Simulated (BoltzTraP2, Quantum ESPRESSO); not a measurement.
# ZnSe (Stilleite): band edges, effective masses and transport, part 2 of 4

Aim: where do the bands of ZnSe (Stilleite) have their extrema, how heavy are electrons and holes, and what Seebeck coefficient follows?

Quantum ESPRESSO 7.5; DFT LDA, scalar-relativistic, plane waves, PseudoDojo norm-conserving pseudopotentials.

So far, gap on the ground-state mesh (eV): step 2 (a first look on a coarse mesh) 1.03.

**3. Ground state**

The self-consistent density of the unstrained cell, on which its band runs build.

The input, scf.in:

```
&control
   calculation = 'scf'
   prefix = 'x'
   outdir = './tmp'
   pseudo_dir = './pseudo'
   tprnfor = .true.
   tstress = .true.
/
&system
   ibrav = 0
   nat = 2
   ntyp = 2
   ecutwfc = 86.0
   occupations = 'fixed'
   nbnd = 20
/
&electrons
   conv_thr = 1.0d-12
   mixing_beta = 0.7
   electron_maxstep = 100
/
ATOMIC_SPECIES
 Zn     65.3800  Zn.upf
 Se     78.9710  Se.upf
CELL_PARAMETERS angstrom
     0.000000000    2.833800000    2.833800000
     2.833800000    0.000000000    2.833800000
     2.833800000    2.833800000    0.000000000
ATOMIC_POSITIONS crystal
 Zn     0.000000000   0.000000000   0.000000000
 Se     0.750000000   0.750000000   0.750000000
K_POINTS automatic
 8 8 8 0 0 0
```

Launch:

```
OMP_NUM_THREADS=1 mpirun -n 8 pw.x -nk 8 -in scf.in > scf.out
```

The log of the run:

```text
[banner, memory and clock lines left out]
Program PWSCF v.7.5

     Message from routine setup:
     using ibrav=0 with symmetry is DISCOURAGED, use correct ibrav instead

     G-vector sticks info

     bravais-lattice index     =            0
     lattice parameter (alat)  =       7.5733  a.u.
     unit-cell volume          =     307.1384 (a.u.)^3
     number of atoms/cell      =            2
     number of atomic types    =            2
     number of electrons       =        36.00
     number of Kohn-Sham states=           20
     kinetic-energy cutoff     =      86.0000  Ry
     charge density cutoff     =     344.0000  Ry
     scf convergence threshold =      1.0E-12
     mixing beta               =       0.7000
     number of iterations used =            8  plain     mixing
     Exchange-correlation= SLA  PW   NOGX NOGC
                           (   1   4   0   0   0   0   0)

     celldm(1)=   7.573263  celldm(2)=   0.000000  celldm(3)=   0.000000
     celldm(4)=   0.000000  celldm(5)=   0.000000  celldm(6)=   0.000000

     crystal axes: (cart. coord. in units of alat)
               a(1) = (   0.000000   0.707107   0.707107 )
               a(2) = (   0.707107   0.000000   0.707107 )
               a(3) = (   0.707107   0.707107   0.000000 )

     reciprocal axes: (cart. coord. in units 2 pi/alat)
               b(1) = ( -0.707107  0.707107  0.707107 )
               b(2) = (  0.707107 -0.707107  0.707107 )
               b(3) = (  0.707107  0.707107 -0.707107 )

     PseudoPot. # 1 for Zn read from file:
     ./pseudo/Zn.upf
     Pseudo is Norm-conserving + core correction, Zval = 20.0
     Using radial grid of 1296 points,  6 beta functions with:
                l(1) =   0
                l(2) =   0
                l(3) =   1
                l(4) =   1
                l(5) =   2
                l(6) =   2

     PseudoPot. # 2 for Se read from file:
     ./pseudo/Se.upf
     Pseudo is Norm-conserving + core correction, Zval = 16.0
     Using radial grid of 1198 points,  6 beta functions with:
                l(1) =   0
                l(2) =   0
                l(3) =   1
                l(4) =   1
                l(5) =   2
                l(6) =   2

     atomic species   valence    mass     pseudopotential
     Zn               20.00    65.38000     Zn( 1.00)
     Se               16.00    78.97100     Se( 1.00)

     24 Sym. Ops. (no inversion) found

   Cartesian axes

     site n.     atom                  positions (alat units)
         1        Zn     tau(   1) = (   0.0000000   0.0000000   0.0000000  )
         2        Se     tau(   2) = (   1.0606602   1.0606602   1.0606602  )

     number of k points=    29
                       cart. coord. in units 2pi/alat
        k(    1) = (   0.0000000   0.0000000   0.0000000), wk =   0.0039062
        k(    2) = (   0.0883883   0.0883883  -0.0883883), wk =   0.0312500
        k(    3) = (   0.1767767   0.1767767  -0.1767767), wk =   0.0312500
        k(    4) = (   0.2651650   0.2651650  -0.2651650), wk =   0.0312500
        k(    5) = (  -0.3535534  -0.3535534   0.3535534), wk =   0.0156250
        k(    6) = (   0.1767767   0.0000000   0.0000000), wk =   0.0234375
        k(    7) = (   0.2651650   0.0883883  -0.0883883), wk =   0.0937500
        k(    8) = (   0.3535534   0.1767767  -0.1767767), wk =   0.0937500
        k(    9) = (  -0.2651650  -0.4419417   0.4419417), wk =   0.0937500
        k(   10) = (  -0.1767767  -0.3535534   0.3535534), wk =   0.0937500
        k(   11) = (  -0.0883883  -0.2651650   0.2651650), wk =   0.0937500
        k(   12) = (   0.0000000  -0.1767767   0.1767767), wk =   0.0468750
        k(   13) = (   0.3535534   0.0000000   0.0000000), wk =   0.0234375
        k(   14) = (   0.4419417   0.0883883  -0.0883883), wk =   0.0937500
        k(   15) = (  -0.1767767  -0.5303301   0.5303301), wk =   0.0937500
        k(   16) = (  -0.0883883  -0.4419417   0.4419417), wk =   0.0937500
[...]
k(   22) = (   0.3535534   0.1767767   0.0000000), wk =   0.0937500
        k(   23) = (  -0.2651650  -0.4419417   0.6187184), wk =   0.1875000
        k(   24) = (  -0.1767767  -0.3535534   0.5303301), wk =   0.0937500
        k(   25) = (  -0.1767767  -0.5303301   0.7071068), wk =   0.0937500
        k(   26) = (  -0.0883883  -0.4419417   0.6187184), wk =   0.1875000
        k(   27) = (   0.0000000  -0.3535534   0.5303301), wk =   0.0937500
        k(   28) = (  -0.7071068   0.1767767  -0.0000000), wk =   0.0468750
        k(   29) = (  -0.7071068   0.3535534   0.0000000), wk =   0.0234375

     Dense  grid:    33079 G-vectors     FFT dimensions: (  45,  45,  45)

     Initial potential from superposition of free atoms

     starting charge      35.9998, renormalised to      36.0000
     Starting wfcs are   19 randomized atomic wfcs +    1 random wfcs

     per-process dynamical memory:    26.5 Mb

     Self-consistent Calculation

     iteration #  1     ecut=    86.00 Ry     beta= 0.70
     Davidson diagonalization with overlap
     ethr =  1.00E-02,  avg # of iterations =  4.4

     Threshold (ethr) on eigenvalues was too large:
     Diagonalizing with lowered threshold

     Davidson diagonalization with overlap
     ethr =  1.82E-04,  avg # of iterations =  2.7

     total energy              =    -660.27698958 Ry
     estimated scf accuracy    <       0.06468459 Ry

     iteration #  2     ecut=    86.00 Ry     beta= 0.70
     Davidson diagonalization with overlap
     ethr =  1.80E-04,  avg # of iterations =  2.2

     total energy              =    -660.29498206 Ry
     estimated scf accuracy    <       0.03165510 Ry

     iteration #  3     ecut=    86.00 Ry     beta= 0.70
     Davidson diagonalization with overlap
     ethr =  8.79E-05,  avg # of iterations =  2.0

     total energy              =    -660.30194148 Ry
     estimated scf accuracy    <       0.00029248 Ry

     iteration #  4     ecut=    86.00 Ry     beta= 0.70
     Davidson diagonalization with overlap
     ethr =  8.12E-07,  avg # of iterations =  3.1

     total energy              =    -660.30198579 Ry
     estimated scf accuracy    <       0.00003506 Ry

     iteration #  5     ecut=    86.00 Ry     beta= 0.70
     Davidson diagonalization with overlap
     ethr =  9.74E-08,  avg # of iterations =  2.0

     total energy              =    -660.30198958 Ry
     estimated scf accuracy    <       0.00000155 Ry

     iteration #  6     ecut=    86.00 Ry     beta= 0.70
     Davidson diagonalization with overlap
     ethr =  4.32E-09,  avg # of iterations =  2.7

     total energy              =    -660.30199025 Ry
     estimated scf accuracy    <       0.00000041 Ry

     iteration #  7     ecut=    86.00 Ry     beta= 0.70
     Davidson diagonalization with overlap
     ethr =  1.14E-09,  avg # of iterations =  2.0

     total energy              =    -660.30199035 Ry
     estimated scf accuracy    <          5.6E-09 Ry

     iteration #  8     ecut=    86.00 Ry     beta= 0.70
     Davidson diagonalization with overlap
     ethr =  1.54E-11,  avg # of iterations =  2.5

     total energy              =    -660.30199036 Ry
     estimated scf accuracy    <          1.1E-10 Ry

     iteration #  9     ecut=    86.00 Ry     beta= 0.70
     Davidson diagonalization with overlap
     ethr =  3.15E-13,  avg # of iterations =  2.7

     total energy              =    -660.30199036 Ry
     estimated scf accuracy    <          2.4E-11 Ry

     iteration # 10     ecut=    86.00 Ry     beta= 0.70
     Davidson diagonalization with overlap
     ethr =  1.00E-13,  avg # of iterations =  2.0

     total energy              =    -660.30199036 Ry
     estimated scf accuracy    <          2.6E-12 Ry

     iteration # 11     ecut=    86.00 Ry     beta= 0.70
     Davidson diagonalization with overlap
     ethr =  1.00E-13,  avg # of iterations =  1.0

     End of self-consistent calculation

          k = 0.0000 0.0000 0.0000 (  4111 PWs)   bands (ev):

  -116.4066 -71.0263 -71.0263 -71.0263 -38.9988 -38.9988 -38.9988 -38.9936
   -38.9936  -5.2543   1.4174   1.4174   1.4174   1.7785   1.7785   8.0662
     8.0662   8.0662   9.0963  13.7867

          k = 0.0884 0.0884-0.0884 (  4147 PWs)   bands (ev):

  -116.4066 -71.0263 -71.0263 -71.0263 -38.9988 -38.9988 -38.9988 -38.9936
   -38.9936  -5.1536   1.4243   1.4331   1.4331   1.7771   1.7771   6.6832
     7.9128   7.9128  10.1447  13.6963

          k = 0.1768 0.1768-0.1768 (  4140 PWs)   bands (ev):

  -116.4066 -71.0263 -71.0263 -71.0263 -38.9988 -38.9988 -38.9988 -38.9936
   -38.9936  -4.8921   1.4673   1.4673   1.4797   1.7785   1.7785   4.9505
     7.5861   7.5861  10.6244  14.4689

          k = 0.2652 0.2652-0.2652 (  4158 PWs)   bands (ev):

  -116.4066 -71.0263 -71.0263 -71.0263 -38.9988 -38.9987 -38.9987 -38.9936
   -38.9936  -4.5986   1.4946   1.4946   1.6736   1.7890   1.7890   3.5099
     7.3023   7.3023  10.5056  14.4373

          k =-0.3536-0.3536 0.3536 (  4140 PWs)   bands (ev):

  -116.4066 -71.0263 -71.0263 -71.0263 -38.9988 -38.9987 -38.9987 -38.9936
   -38.9936  -4.4652   1.5033   1.5033   1.7966   1.7966   1.9367   2.7792
     7.1940   7.1940  10.4214  14.3698

          k = 0.1768 0.0000 0.0000 (  4124 PWs)   bands (ev):

  -116.4066 -71.0263 -71.0263 -71.0263 -38.9989 -38.9988 -38.9988 -38.9937
   -38.9936  -5.1199   1.4094   1.4469   1.4469   1.7671   1.7855   6.6708
     7.6372   7.6372  10.6050  13.0074

          k = 0.2652 0.0884-0.0884 (  4125 PWs)   bands (ev):

  -116.4066 -71.0263 -71.0263 -71.0263 -38.9989 -38.9988 -38.9987 -38.9937
   -38.9936  -4.9113   1.4269   1.4833   1.4872   1.7617   1.7917   5.3853
     7.2544   7.2941  11.3218  12.9355

          k = 0.3536 0.1768-0.1768 (  4146 PWs)   bands (ev):

  -116.4066 -71.0263 -71.0263 -71.0263 -38.9989 -38.9987 -38.9987 -38.9936
   -38.9936  -4.6242   1.4818   1.5153   1.5933   1.7816   1.7989   3.9753
     6.8467   6.9909  11.3311  13.6959

          k =-0.2652-0.4419 0.4419 (  4138 PWs)   bands (ev):

[...]
6.4877   6.9605  11.2327  13.8343

          k =-0.1768-0.3536 0.3536 (  4137 PWs)   bands (ev):

[...]
6.3696   7.1721  11.2728  14.0067

          k =-0.0884-0.2652 0.2652 (  4133 PWs)   bands (ev):

[...]
6.5717   7.5358  11.3668  14.1295

          k = 0.0000-0.1768 0.1768 (  4127 PWs)   bands (ev):

[...]
7.1649   7.8620  10.9635  13.4969

          k = 0.3536 0.0000 0.0000 (  4088 PWs)   bands (ev):

[...]
6.8064   6.8064  11.8664  11.9143

          k = 0.4419 0.0884-0.0884 (  4116 PWs)   bands (ev):

[...]
6.2517   6.4997  11.6938  12.3813

          k =-0.1768-0.5303 0.5303 (  4143 PWs)   bands (ev):

[...]
5.5877   6.4657  11.6694  13.5358

          k =-0.0884-0.4419 0.4419 (  4137 PWs)   bands (ev):

[...]
5.2232   6.7177  11.8657  14.0929

          k = 0.0000-0.3536 0.3536 (  4147 PWs)   bands (ev):

[...]
k = 0.5303-0.0000 0.0000 (  4112 PWs)   bands (ev):

[...]
k =-0.0884-0.6187 0.6187 (  4135 PWs)   bands (ev):

[...]
k = 0.0000-0.5303 0.5303 (  4149 PWs)   bands (ev):

[...]
k =-0.7071 0.0000 0.0000 (  4136 PWs)   bands (ev):

[...]
k = 0.3536 0.1768 0.0000 (  4140 PWs)   bands (ev):

[...]
6.3095   7.1310  12.0549  12.8083

          k =-0.2652-0.4419 0.6187 (  4138 PWs)   bands (ev):

[...]
5.7592   6.7698  12.1833  13.4885

          k =-0.1768-0.3536 0.5303 (  4136 PWs)   bands (ev):

[...]
5.6196   6.5896  12.1516  13.4819

          k =-0.1768-0.5303 0.7071 (  4134 PWs)   bands (ev):

[...]
5.6822   6.1379  12.0701  12.3681

          k =-0.0884-0.4419 0.6187 (  4141 PWs)   bands (ev):

  -116.4066 -71.0263 -71.0263 -71.0263 -38.9989 -38.9987 -38.9985 -38.9937
   -38.9935  -4.2364   1.5206   1.6037   1.7134   1.7879   2.0241   3.3274
     5.1497   5.9858  12.2992  13.5422

          k = 0.0000-0.3536 0.5303 (  4146 PWs)   bands (ev):

  -116.4066 -71.0263 -71.0263 -71.0263 -38.9988 -38.9987 -38.9986 -38.9936
   -38.9935  -4.2786   1.5291   1.5788   1.7374   1.7745   1.9828   3.4090
     5.0365   6.2932  12.5864  13.9416

          k =-0.7071 0.1768-0.0000 (  4140 PWs)   bands (ev):

  -116.4066 -71.0263 -71.0263 -71.0263 -38.9990 -38.9986 -38.9985 -38.9937
   -38.9935  -4.1953   1.4941   1.6390   1.6839   1.8081   2.0196   3.2771
     5.5583   5.6056  11.7873  12.2303

          k =-0.7071 0.3536 0.0000 (  4156 PWs)   bands (ev):

  -116.4066 -71.0263 -71.0263 -71.0263 -38.9988 -38.9987 -38.9985 -38.9937
   -38.9935  -4.1928   1.5336   1.6185   1.7483   1.7487   2.0787   3.3201
     5.2703   5.3734  13.4160  13.5105

     highest occupied, lowest unoccupied level (ev):     8.0662    9.0963

!    total energy              =    -660.30199036 Ry
     estimated scf accuracy    <          3.2E-13 Ry

     The total energy is the sum of the following terms:
     one-electron contribution =    -489.10973130 Ry
     hartree contribution      =     249.55860608 Ry
     xc contribution           =     -92.00773544 Ry
     ewald contribution        =    -328.74312968 Ry

     convergence has been achieved in  11 iterations

     Forces acting on atoms (cartesian axes, Ry/au):

     atom    1 type  1   force =     0.00000000    0.00000000    0.00000000
     atom    2 type  2   force =    -0.00000000   -0.00000000    0.00000000

     Total force =     0.000000     Total SCF correction =     0.000000

     Computing stress (Cartesian axis) and pressure

          total   stress  (Ry/bohr**3)                   (kbar)     P=      -35.05
  -0.00023826   0.00000000  -0.00000000          -35.05        0.00       -0.00
   0.00000000  -0.00023826  -0.00000000            0.00      -35.05       -0.00
  -0.00000000  -0.00000000  -0.00023826           -0.00       -0.00      -35.05

     XML data file, charge density, pseudopotentials, collected wavefunctions
```

Wall time 8 s (8 MPI ranks of Arm Neoverse V1, shared host); peak memory 0.08 GiB.

Numbers from this step:

```yaml
free_energy: -8983.8662 eV
energy_per_atom: -4491.9331 eV
pressure: -3.505 GPa
gap_on_the_ground_state_mesh: 1.030 eV
```

At this level the gap is 1.03 eV on the k-mesh of the self-consistent run, which can miss the band edges.

[end of part 2 of 4]

[Launcher and loader lines and one remark on files are left out of these logs.]

[Logs are printed without paths, hosts, clocks, repeated set-up lines and the standing remarks that a program may print on its own settings, such as how far it seeks lower states.]

[Hosts, paths, dates, database ids (printed as entryN), source tags and the programs' standing remarks are cut or masked in the printed files.]
